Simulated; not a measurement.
## La2Fe2Se2O3: parallel and opposed starts

Does La2Fe2Se2O3 prefer parallel or opposed moments?

Calculated with an electronic-structure code; PBE with U = 4.5 eV on Fe d; plane-wave spin-polarised DFT, collinear, PAW, self-consistent single point; PAW set soft_1.

**1. The structure**

It takes space group I4/mmm (No. 139, tetragonal). Conventional cell: a = 4.122 Å, b = 4.122 Å, c = 18.979 Å, α = 90.00°, β = 90.00°, γ = 90.00°. Nearest to La lie 4 O at 2.39 Å and 4 Se at 3.36 Å. Fe has 2 O at 2.06 Å and 4 Se at 2.77 Å nearest. Se has 4 Fe at 2.77 Å and 4 La at 3.36 Å nearest. Nearest to O lie 4 Fe at 2.06 Å. Nearest to O lie 4 La at 2.39 Å. Farther neighbours and most contacts between anions are not listed.

**2. Run 1 (ferro ++)**

The first start has every moment pointing the same way.

Contents of input.yaml:

```yaml
crystal:
  lattice:
    - [-2.0608245057, 2.0608395062, 9.4894935136]
    - [2.0608245057, -2.0608395062, 9.4894935136]
    - [2.0608245057, 2.0608395062, -9.4894935136]
  atoms:
    - { symbol: La, position: [0.3136675, 0.3136675, 0.0] }
    - { symbol: La, position: [0.6863325, 0.6863325, 0.0] }
    - { symbol: Fe, position: [0.0, 0.5, 0.5], spin: 4.0 }
    - { symbol: Fe, position: [0.5, 0.0, 0.5], spin: 4.0 }
    - { symbol: Se, position: [0.902149, 0.902149, 0.0] }
    - { symbol: Se, position: [0.097851, 0.097851, 0.0] }
    - { symbol: O, position: [0.5, 0.5, 0.0] }
    - { symbol: O, position: [0.250001, 0.750001, 0.5] }
    - { symbol: O, position: [0.749999, 0.249999, 0.5] }
magnetization:
  spin_polarized: true
kpoints:
  mp_grid: { grid: [8, 8, 8] }
hamiltonian:
  xc: pbe
  hubbard:
    sites: [{ species: Fe, l: d, u_eff: 4.5 }]
    projectors: ortho-atomic
  pseudopotentials: { kind: paw, paw: { folder: soft_1 } }
scf:
  occupations: { method: fermi_dirac, width: 0.05 }
checkpoint:
  write: ground.run
  compress: false
  write_wavefunctions: false
  write_every: 100000
```

On the command line:

```
$ dft run input.yaml --threads 4 --pin off --max-ram 15360MiB --backend cpu --events-out ev --progress --plain --runs-dir out
```

Numbers of over 12 decimals in the logs are rounded to 6 here.

The program printed:

```text
Warning: 8 symmetry operations that the atoms keep within the bar at which the run's group was sought (crystal.symmetry.tolerance 1.0e-5, or twice it) were not taken beside the 8 unitary ones that the detection took (of a slab, those that keep its plane). If the more symmetric cell is meant, write the vectors of crystal.lattice to more decimals, or, with the positions in fractional coordinates, give it by lengths and [...]
basis.fft_grid_basis auto: the FFT boxes are laid along the combinations [[1, 0, 1], [0, 1, 1], [0, 0, 1]] of the cell's own vectors, 4.122, 4.122 and 9.927 Å long. The dense box has 30×30×72 points. Along the cell's own vectors, as sized, it would have 72×72×72, 5.76 times as many. Of the 8 symmetry operations that the crystal satisfies within crystal.symmetry.tolerance (time reversal apart; of a slab, those that ke [...]
Engine: dft, x86_64-unknown-linux-gnu
Pseudopotentials: kind: paw
Pseudopotential: La, paw, valence charge 11, recommended cutoff 420 eV (normal), soft_1/La.paw
Pseudopotential: Fe, paw, valence charge 16, recommended cutoff 420 eV (normal), soft_1/Fe.paw
Pseudopotential: Se, paw, valence charge 16, recommended cutoff 420 eV (normal), soft_1/Se.paw
Pseudopotential: O, paw, valence charge 6, recommended cutoff 420 eV (normal), soft_1/O.paw
Functional definition: PBE
  parameter kappa = 0.804
  parameter beta = 0.066725
  exchange = pbe_x(kappa = kappa, mu = beta*pi^2/3)
  correlation = pbe_c(beta = beta)
Crystal: 9 atoms, lattice volume = 161.209 Å³
Basis set: ecut = 420 eV, 3179 PW (Γ), FFT grids on a1+a3, a2+a3, a3
Bands: 68, of which v1, the nominal top of the filled ones, is band 52 counted from 1 (51 counted from 0)
Symmetry: 8 space group operations
k-points: 95 of 512
Non-local potential: La, projectors of the file, l = 0: 3, l = 1: 2, l = 2: 2, l = 3: 3
Non-local potential: Fe, projectors of the file, l = 0: 3, l = 1: 2, l = 2: 3, l = 3: 1
Non-local potential: Se, projectors of the file, l = 0: 2, l = 1: 2, l = 2: 3, l = 3: 1
Non-local potential: O, projectors of the file, l = 0: 2, l = 1: 2, l = 2: 1
PAW form: soft (Blöchl's): semilocal exchange-correlation on the pseudo side does not see the compensation charge
PAW one-centre angular grid: La, 590 points (default); XC on 64 Gauss nodes
PAW one-centre angular grid: Fe, 590 points (default); XC on 64 Gauss nodes
PAW one-centre angular grid: Se, 590 points (default); XC on 64 Gauss nodes
PAW one-centre angular grid: O, 110 points (default); XC on 64 Gauss nodes
Initial density: superposition of atomic densities (chi_scale 0.1, normalization cell, long waves kept (reshape's long-wave potential 0.26 eV rms))
Starting moments: Σ|m| = 8 μB on 2 of 9 sites
Initial wavefunctions: pseudopotential atomic-orbital guess
Functional: x = pbe(κ = 0.804, μ = 0.219515), c = pbe(β = 0.066725)
SCF iter   1: F=—  HF=-34108.781868 eV  |F-HF|=—  |Δ(HF+E_count)|=         —  Δρ=4.79e-2 (↑3.46e-2 ↓4.79e-2)  dr2=1.00e1  dr2_m=2.76e-1  M=8.000 μB ∫|m|=8.024 μB  β_m=0.30  ethr=3.10e-3  ⟨swp⟩=6.2  Hψ=42441  notcnv=0
preconditioner: auto → Kerker (q_TF=auto, 2.536 Å⁻¹)  [metal: Δε(μ)=0.026 eV  Ē_g=9.372 eV  σ=0.050 eV  W_gap=0.13  n_scr=50 (ndim 8)  ℏωp=23.4 eV  f_vac=0.000  D(μ)=3.61/eV (n_scr^D=22)]
spin=Collinear: Kerker preconditioning applied to the charge; magnetization (m = ρ↑ − ρ↓) channel mixes plain (no charge-response kernel on spin).
SCF iter   2: F=—  HF=-34107.815447 eV  |F-HF|=—  |Δ(HF+E_count)|=   9.66e-1  Δρ=2.29e-2 (↑1.53e-2 ↓2.29e-2)  dr2=1.96e0  dr2_m=1.76e-1  M=8.000 μB ∫|m|=8.057 μB  β_m=1.00  ethr=3.10e-3  ⟨swp⟩=3.0  Hψ=26025  notcnv=0  defer=2
SCF iter   3: F=—  HF=-34108.156977 eV  |F-HF|=—  |Δ(HF+E_count)|=   3.42e-1  Δρ=1.51e-2 (↑1.15e-2 ↓1.51e-2)  dr2=1.09e0  dr2_m=2.43e-2  M=8.000 μB ∫|m|=8.094 μB  β_m=1.00  ethr=1.88e-3  ⟨swp⟩=3.2  Hψ=20377  notcnv=0
SCF iter   4: F=—  HF=-34108.491501 eV  |F-HF|=—  |Δ(HF+E_count)|=   3.35e-1  Δρ=8.21e-3 (↑4.37e-3 ↓8.21e-3)  dr2=4.00e-1  dr2_m=1.90e-2  M=8.000 μB ∫|m|=8.103 μB  β_m=1.00  ethr=1.05e-3  ⟨swp⟩=4.2  Hψ=29166  notcnv=0  defer=723
SCF iter   5: F=—  HF=-34108.893022 eV  |F-HF|=—  |Δ(HF+E_count)|=   4.02e-1  Δρ=7.46e-3 (↑3.66e-3 ↓7.46e-3)  dr2=2.47e-1  dr2_m=1.65e-2  M=8.000 μB ∫|m|=8.088 μB  β_m=0.30  ethr=3.84e-4  ⟨swp⟩=3.3  Hψ=15932  notcnv=0  defer=1493
SCF iter   6: F=—  HF=-34109.261623 eV  |F-HF|=—  |Δ(HF+E_count)|=   3.69e-1  Δρ=7.11e-3 (↑7.11e-3 ↓4.25e-3)  dr2=8.63e-2  dr2_m=1.88e-2  M=8.000 μB ∫|m|=8.072 μB  β_m=0.30  ethr=2.38e-4  ⟨swp⟩=3.7  Hψ=25641  notcnv=0  defer=1612
SCF iter   7: F=—  HF=-34109.459820 eV  |F-HF|=—  |Δ(HF+E_count)|=   1.98e-1  Δρ=4.25e-3 (↑4.25e-3 ↓2.73e-3)  dr2=3.36e-2  dr2_m=1.38e-2  M=8.000 μB ∫|m|=8.062 μB  β_m=0.30  ethr=8.30e-5  ⟨swp⟩=2.6  Hψ=21831  notcnv=0  defer=1595
SCF iter   8: F=—  HF=-34109.579923 eV  |F-HF|=—  |Δ(HF+E_count)|=   1.20e-1  Δρ=3.63e-3 (↑3.63e-3 ↓2.05e-3)  dr2=1.77e-2  dr2_m=9.77e-3  M=8.000 μB ∫|m|=8.056 μB  β_m=0.30  ethr=3.23e-5  ⟨swp⟩=2.8  Hψ=16616  notcnv=0  defer=1595
Mixer restart at iter 8: flushing history
spin-set hold released at iteration 8 (site moments contracting): the magnetisation degrees of freedom join the quasi-Newton model from the next iteration; the mixer history was flushed
SCF iter   9: F=—  HF=-34109.647223 eV  |F-HF|=—  |Δ(HF+E_count)|=   6.73e-2  Δρ=2.59e-3 (↑2.59e-3 ↓1.87e-3)  dr2=1.37e-2  dr2_m=6.24e-3  M=8.000 μB ∫|m|=8.051 μB  β_m=0.65  ethr=1.70e-5  ⟨swp⟩=1.7  Hψ=14555  notcnv=0  defer=1599
[...]
SCF iter  39: F=—  HF=-34109.833269 eV  |F-HF|=—  |Δ(HF+E_count)|=         —  Δρ=5.60e-6 (↑5.26e-6 ↓5.60e-6)  dr2=1.77e-7  dr2_m=1.56e-8  M=0.000 μB ∫|m|=7.565 μB  β_m=0.76  ethr=2.04e-10  ⟨swp⟩=3.6  Hψ=33505  notcnv=0  defer=827
SCF iter  40: F=—  HF=-34109.833269 eV  |F-HF|=—  |Δ(HF+E_count)|=   6.03e-8  Δρ=4.44e-6 (↑4.42e-6 ↓4.44e-6)  dr2=1.31e-7  dr2_m=9.42e-9  M=-0.000 μB ∫|m|=7.565 μB  β_m=0.88  ethr=1.71e-10  ⟨swp⟩=2.0  Hψ=23959  notcnv=0  defer=823
iter 41 met the thresholds in force, and the SCF goes on: an eigenvalue changes by 0.88 meV, over its tolerance of 0.50 meV (output.eigenvalues, Limitations)
SCF iter  41: F=-34109.833269 eV  HF=-34109.833269 eV  |F-HF|=4.26e-8  |Δ(HF+E_count)|=   4.04e-8  Δρ=3.70e-6 (↑3.59e-6 ↓3.70e-6)  dr2=7.39e-8  dr2_m=5.41e-9  M=-0.000 μB ∫|m|=7.565 μB  β_m=0.94  ethr=9.62e-11  ⟨swp⟩=1.2  Hψ=34287  notcnv=0
SCF iter  42: F=-34109.833269 eV  HF=-34109.833269 eV  |F-HF|=2.11e-9  |Δ(HF+E_count)|=   4.23e-8  Δρ=6.26e-7 (↑6.26e-7 ↓6.07e-7)  dr2=4.03e-9  dr2_m=1.01e-10  M=-0.000 μB ∫|m|=7.565 μB  ethr=7.10e-11  ⟨swp⟩=1.1  Hψ=34629  notcnv=0
SCF 1 converged in 42 iterations: F = -34109.833269 eV  dr2 = 4.03e-9
  greatest PAW one-centre occupation: 1.002 electrons in one spin orbital (limit 2), on the Fe atom at site 2 (counted from 0), in its partial waves of l = 1
Symmetry: 4 space group operations
k-points: 150 of 512
Initial density: read from a saved state, or passed on in memory by an earlier SCF of this step, an earlier step, the calling program or the single point that the run made first
Starting moments: Σ|m| = 8 μB on 2 of 9 sites; this step starts from the density that it was given
Initial wavefunctions: those read from a saved state, or passed on in memory by an earlier step or the calling program
iter 1 solved again at ethr=3.86e-12 eV; its pass at ethr=9.62e-7 eV (dr2=4.01e-9 eV) is discarded
SCF iter   1: F=—  HF=-34109.833269 eV  |F-HF|=—  |Δ(HF+E_count)|=         —  Δρ=6.29e-7 (↑6.29e-7 ↓6.09e-7)  dr2=4.01e-9  dr2_m=1.01e-10  M=-0.000 μB ∫|m|=7.565 μB  ethr=3.86e-12  ⟨swp⟩=1.0  Hψ=122259  notcnv=0
preconditioner: auto → Resta (q_TF=auto, 2.536 Å⁻¹)  ε∞=5.8  [insulator: Δε(μ)=2.456 eV  Ē_g=10.729 eV  σ=0.050 eV  W_gap=1.00  n_scr=50 (ndim 8)  ℏωp=23.4 eV  f_vac=0.000  D(μ)=0.00/eV (n_scr^D=0)  ε∞_Penn≈5.8]
spin=Collinear: Resta preconditioning applied to the charge; magnetization (m = ρ↑ − ρ↓) channel mixes plain (no charge-response kernel on spin).
SCF iter   2: F=—  HF=-34109.830500 eV  |F-HF|=—  |Δ(HF+E_count)|=   2.77e-3  Δρ=4.21e-4 (↑4.19e-4 ↓4.21e-4)  dr2=4.43e-4  dr2_m=8.22e-6  M=-0.000 μB ∫|m|=7.565 μB  ethr=9.62e-7  ⟨swp⟩=2.0  Hψ=83754  notcnv=0
SCF iter   3: F=—  HF=-34109.832913 eV  |F-HF|=—  |Δ(HF+E_count)|=   2.41e-3  Δρ=7.90e-5 (↑7.80e-5 ↓7.90e-5)  dr2=3.38e-5  dr2_m=6.39e-6  M=0.000 μB ∫|m|=7.565 μB  ethr=9.26e-7  ⟨swp⟩=1.0  Hψ=58986  notcnv=0
SCF iter   4: F=—  HF=-34109.833269 eV  |F-HF|=—  |Δ(HF+E_count)|=   3.57e-4  Δρ=4.64e-6 (↑4.62e-6 ↓4.64e-6)  dr2=7.70e-7  dr2_m=5.84e-9  M=0.000 μB ∫|m|=7.565 μB  ethr=5.82e-8  ⟨swp⟩=1.0  Hψ=42393  notcnv=0
an SCF along what the orbitals of the run's state read of its open shells (or to have them read: on a GPU, or by another smearing), with 4 of the crystal's symmetry operations given up (150 k-points in place of 95), reached no lower state that the run goes on to. This is no proof of a minimum
WARN: the starting moments were not kept: 1 of 2 ended reversed and 1 kept their direction, counting a site from 0.1 μB. The largest reversed, site 3 (counted from 0, in the order of the report's site_moments_mub), started with +4.0 μB and closes at -3.3e0 μB in its sphere. The net magnetisation is 1.4e-14 μB in size, at most 0.1 of the 8 μB that the starting moments add up to as vectors. The SCF closed on another ma [...]
SCF converged after 42 iterations
an eigenvalue changed by more than its tolerance at an iteration that met the thresholds in force, so the SCF went on 1 time: the last check found none over its tolerance
Magnetization: -0.0000 μB (52.0000 up, 52.0000 down)
Absolute magnetization: 7.5691 μB (∫|ρ↑−ρ↓|, with the PAW one-centre terms)
Spin contamination: 3.9720 ħ² per cell (⟨S²⟩ above its minimum at these occupations)
Per-site moments (μB) at R_I (Å): [(3.3950893489631207e-8, 0.985439), (3.39508931019146e-8, 0.985439), (3.318038, 0.850096), (-3.318027, 0.850090), (-2.3766513655707437e-7, 1.144334), (-2.3766513737047048e-7, 1.144334), (3.586400476115573e-7, 0.850090), (8.992130031764182e-8, 0.985439), (8.992130023034926e-8, 0.985439)]
Free energy (F): -34109.833269 eV
Harris-Foulkes:  -34109.833269 eV  (|F-HF|=2.11e-9)
Internal energy: -34109.833269 eV  (E = F + TS)
E sigma→0 (E₀):  -34109.833269 eV
Fermi energy:    11.434333 eV
--- Per-component energies (eV) ---
  E_band       = -1423.632840
  E_kinetic    = 1743.865476
  E_local      = -14533.340472  (includes V_loc(G=0)·N_el)
  E_nonlocal   = 218.074093
  E_hartree    = 6753.377237
  E_xc         = -888.660026
  E_vxc        = -1024.349182  (∫ρ·V_xc dr)
  E_hubbard    = 1.711026  (on-site DFT+U / exact-exchange correction)
  E_vhub       = -25.016771  (the Hubbard potential's part of the band-sum identity)
  E_paw        = -18351.647424  (= ΣΔE_a)
  E_vpaw       = -1309.620599  (= ΣTr[D̂ρ^β])
  E_aug_tail   = -0.000577  (compensation charges beyond the density's cutoff)
  E_ewald      = -9053.212602
  E_smearing   = -0.000000  (= −TS)
  E_closure    = 0.000000  (closes the sum)
  Σ components = -34109.833269   (vs F -34109.833269, Δ=0.00e0)
Occupation matrices written to <dir>
```

Run time: 4 min. Hardware: 4 threads of Intel Xeon Platinum 8488C (Sapphire Rapids), shared host; peak memory 7.7 GiB; 15 min of CPU time.

Site moment by atom:

| atom | site moment (μB) |
| --- | --- |
| La1 | 0.00 |
| La2 | 0.00 |
| Fe3 | 3.32 |
| Fe4 | -3.32 |
| Se5 | 0.00 |
| Se6 | 0.00 |
| O7 | 0.00 |
| O8 | 0.00 |
| O9 | 0.00 |

The run ends antiferromagnetic, with moments up to 3.32 μB; some typed moments turned over.

**3. Order 2, typed as antiferro +−**

Opposed moments come next; the k mesh has the same density, so that energies compare.

The shells start from the occupation matrices of the lowest run so far, in the hope that the orders share one orbital state.

Edit input.yaml of step 2 so:

```diff
@@ -9,3 +9,3 @@
     - { symbol: Fe, position: [0.0, 0.5, 0.5], spin: 4.0 }
-    - { symbol: Fe, position: [0.5, 0.0, 0.5], spin: 4.0 }
+    - { symbol: Fe, position: [0.5, 0.0, 0.5], spin: -4.0 }
     - { symbol: Se, position: [0.902149, 0.902149, 0.0] }
@@ -22,3 +22,34 @@
   hubbard:
-    sites: [{ species: Fe, l: d, u_eff: 4.5 }]
+    occupation_matrices:
+      a2_more:
+        matrix:
+          - [0.9926, 0.0, 0.0, -0.0018, 0.0]
+          - [0.0, 0.9956, 0.0, 0.0, 0.0]
+          - [0.0, 0.0, 0.998, 0.0, 0.0]
+          - [-0.0018, 0.0, 0.0, 0.9861, 0.0]
+          - [0.0, 0.0, 0.0, 0.0, 0.9941]
+      a2_less:
+        matrix:
+          - [0.786, 0.0, 0.0, -0.3469, 0.0]
+          - [0.0, 0.103, 0.0, 0.0, 0.0]
+          - [0.0, 0.0, 0.0477, 0.0, 0.0]
+          - [-0.3469, 0.0, 0.0, 0.3614, 0.0]
+          - [0.0, 0.0, 0.0, 0.0, 0.0545]
+      a3_more:
+        matrix:
+          - [0.9926, 0.0, 0.0, 0.0018, 0.0]
+          - [0.0, 0.998, 0.0, 0.0, 0.0]
+          - [0.0, 0.0, 0.9956, 0.0, 0.0]
+          - [0.0018, 0.0, 0.0, 0.9861, 0.0]
+          - [0.0, 0.0, 0.0, 0.0, 0.9941]
+      a3_less:
+        matrix:
+          - [0.786, 0.0, 0.0, 0.3469, 0.0]
+          - [0.0, 0.0477, 0.0, 0.0, 0.0]
+          - [0.0, 0.0, 0.103, 0.0, 0.0]
+          - [0.3469, 0.0, 0.0, 0.3614, 0.0]
+          - [0.0, 0.0, 0.0, 0.0, 0.0545]
+    sites:
+      - { site: 2, l: d, u_eff: 4.5, starting_ns: [{ spin: up, occupation_matrix: a2_more }, { spin: down, occupation_matrix: a2_less }] }
+      - { site: 3, l: d, u_eff: 4.5, starting_ns: [{ spin: up, occupation_matrix: a3_less }, { spin: down, occupation_matrix: a3_more }] }
     projectors: ortho-atomic
@@ -27,2 +58,3 @@
   occupations: { method: fermi_dirac, width: 0.05 }
+  lower_state_search: "off"
 checkpoint:
```

The program printed:

```text
[...]
Crystal: 9 atoms, lattice volume = 161.209 Å³
Basis set: ecut = 420 eV, 3179 PW (Γ), FFT grids on a1+a3, a2+a3, a3
Bands: 68, of which v1, the nominal top of the filled ones, is band 52 counted from 1 (51 counted from 0)
Symmetry: 8 space group operations
[...]
k-points: 95 of 512
[...]
Starting moments: Σ|m| = 8 μB on 2 of 9 sites
[...]
SCF iter   1: F=—  HF=-34110.741631 eV  |F-HF|=—  |Δ(HF+E_count)|=         —  Δρ=5.20e-2 (↑5.20e-2 ↓5.20e-2)  dr2=1.17e1  dr2_m=9.42e-1  M=-0.000 μB ∫|m|=7.083 μB  β_m=0.30  ethr=3.10e-3  ⟨swp⟩=6.3  Hψ=44446  notcnv=0
[...]
SCF iter  13: F=-34109.833269 eV  HF=-34109.833269 eV  |F-HF|=8.48e-8  |Δ(HF+E_count)|=   6.11e-7  Δρ=4.97e-6 (↑4.97e-6 ↓4.95e-6)  dr2=9.13e-8  dr2_m=6.39e-9  M=-0.000 μB ∫|m|=7.565 μB  ethr=9.62e-11  ⟨swp⟩=12.0  Hψ=65579  notcnv=0
SCF 1 converged in 13 iterations: F = -34109.833269 eV  dr2 = 9.13e-8
[...]
SCF converged after 13 iterations
Magnetization: -0.0000 μB (52.0000 up, 52.0000 down)
Absolute magnetization: 7.5692 μB (∫|ρ↑−ρ↓|, with the PAW one-centre terms)
[...]
Per-site moments (μB) at R_I (Å): [(1.8415778500588067e-8, 0.985439), (1.8415778075613698e-8, 0.985439), (3.318039, 0.850096), (-3.318027, 0.850090), (-6.522317936284089e-7, 1.144334), (-6.522317938979624e-7, 1.144334), (-1.5683104477629693e-6, 0.850090), (-2.8322792604679766e-8, 0.985439), (-2.8322792567077336e-8, 0.985439)]
Free energy (F): -34109.833269 eV
[...]
Internal energy: -34109.833269 eV  (E = F + TS)
E sigma→0 (E₀):  -34109.833269 eV
Fermi energy:    11.434508 eV
[...]
--- Specified on-site occupations, and those of the state reported ---
  electrons in the specified blocks: 12.6380 specified, 12.6394 found
  site 2 (l=d) ↑: largest change of an orbital's occupation 0.0007; electrons 4.9664 specified, 4.9672 found; spectral distance 0.0007
  site 3 (l=d) ↓: largest change of an orbital's occupation 0.0007; electrons 4.9664 specified, 4.9672 found; spectral distance 0.0007
[...]
Occupation matrices written to <dir>
```

Wall time 31 s (4 threads); peak memory 2 GiB; 2 min of CPU time.

Site moment by atom:

| atom | site moment (μB) |
| --- | --- |
| La1 | 0.00 |
| La2 | 0.00 |
| Fe3 | 3.32 |
| Fe4 | -3.32 |
| Se5 | 0.00 |
| Se6 | 0.00 |
| O7 | 0.00 |
| O8 | 0.00 |
| O9 | 0.00 |

The run ends antiferromagnetic, with moments up to 3.32 μB.

**4. The states side by side**

Lowest of the starts tried; no proof of the ground state; «order kept» is no where a typed moment turned over or fell under 0.15 μB. Ranking, by row:

| typed order | final state | order kept | energy over the lowest (meV an atom) | energy (meV a magnetic atom) | largest moment (μB) | net moment (μB a cell) | atoms |
| --- | --- | --- | --- | --- | --- | --- | --- |
| ferro ++ | antiferromagnetic | no | 0 | 0 | 3.318 | 0 | 9 |
| antiferro +- | antiferromagnetic | yes | 0 | 0 | 3.318 | 0 | 9 |

**5. What came out**

| Item | Value |
| --- | --- |
| lowest state found | antiferromagnetic (typed ferro ++) |
| largest site moment in that state | 3.32 μB |
| net moment a cell in that state | 0 μB |

**Reading.** Of the runs that finished, the antiferromagnetic state from the start «ferro ++» lies lowest, with moments up to 3.32 μB. 1 of 2 starts lost or turned typed moments, so their energies belong to the state reached, not the one typed.

Caveats: Only 1 distinct end states were reached, which is no proof of the ground state: further patterns and wavevectors are not in the ranking. The cell is a computed entry of a database, at its computed volume; whether it is the phase that this substance takes at low temperature was not checked, so the results belong to this structure alone.

[Logs and program files are shortened in this print: banners, set-up blocks, solver, clock and traceback lines can be left out without a mark of their own.]

[Logs are printed without paths, hosts, clocks, repeated set-up lines and the standing remarks that a program may print on its own settings, such as how far it seeks lower states.]

[Hosts, paths, dates, database ids (printed as entryN), source tags and the programs' standing remarks are cut or masked in the printed files.]

[Where a cell is said to come from a database of computed structures, the database is the Materials Project.]
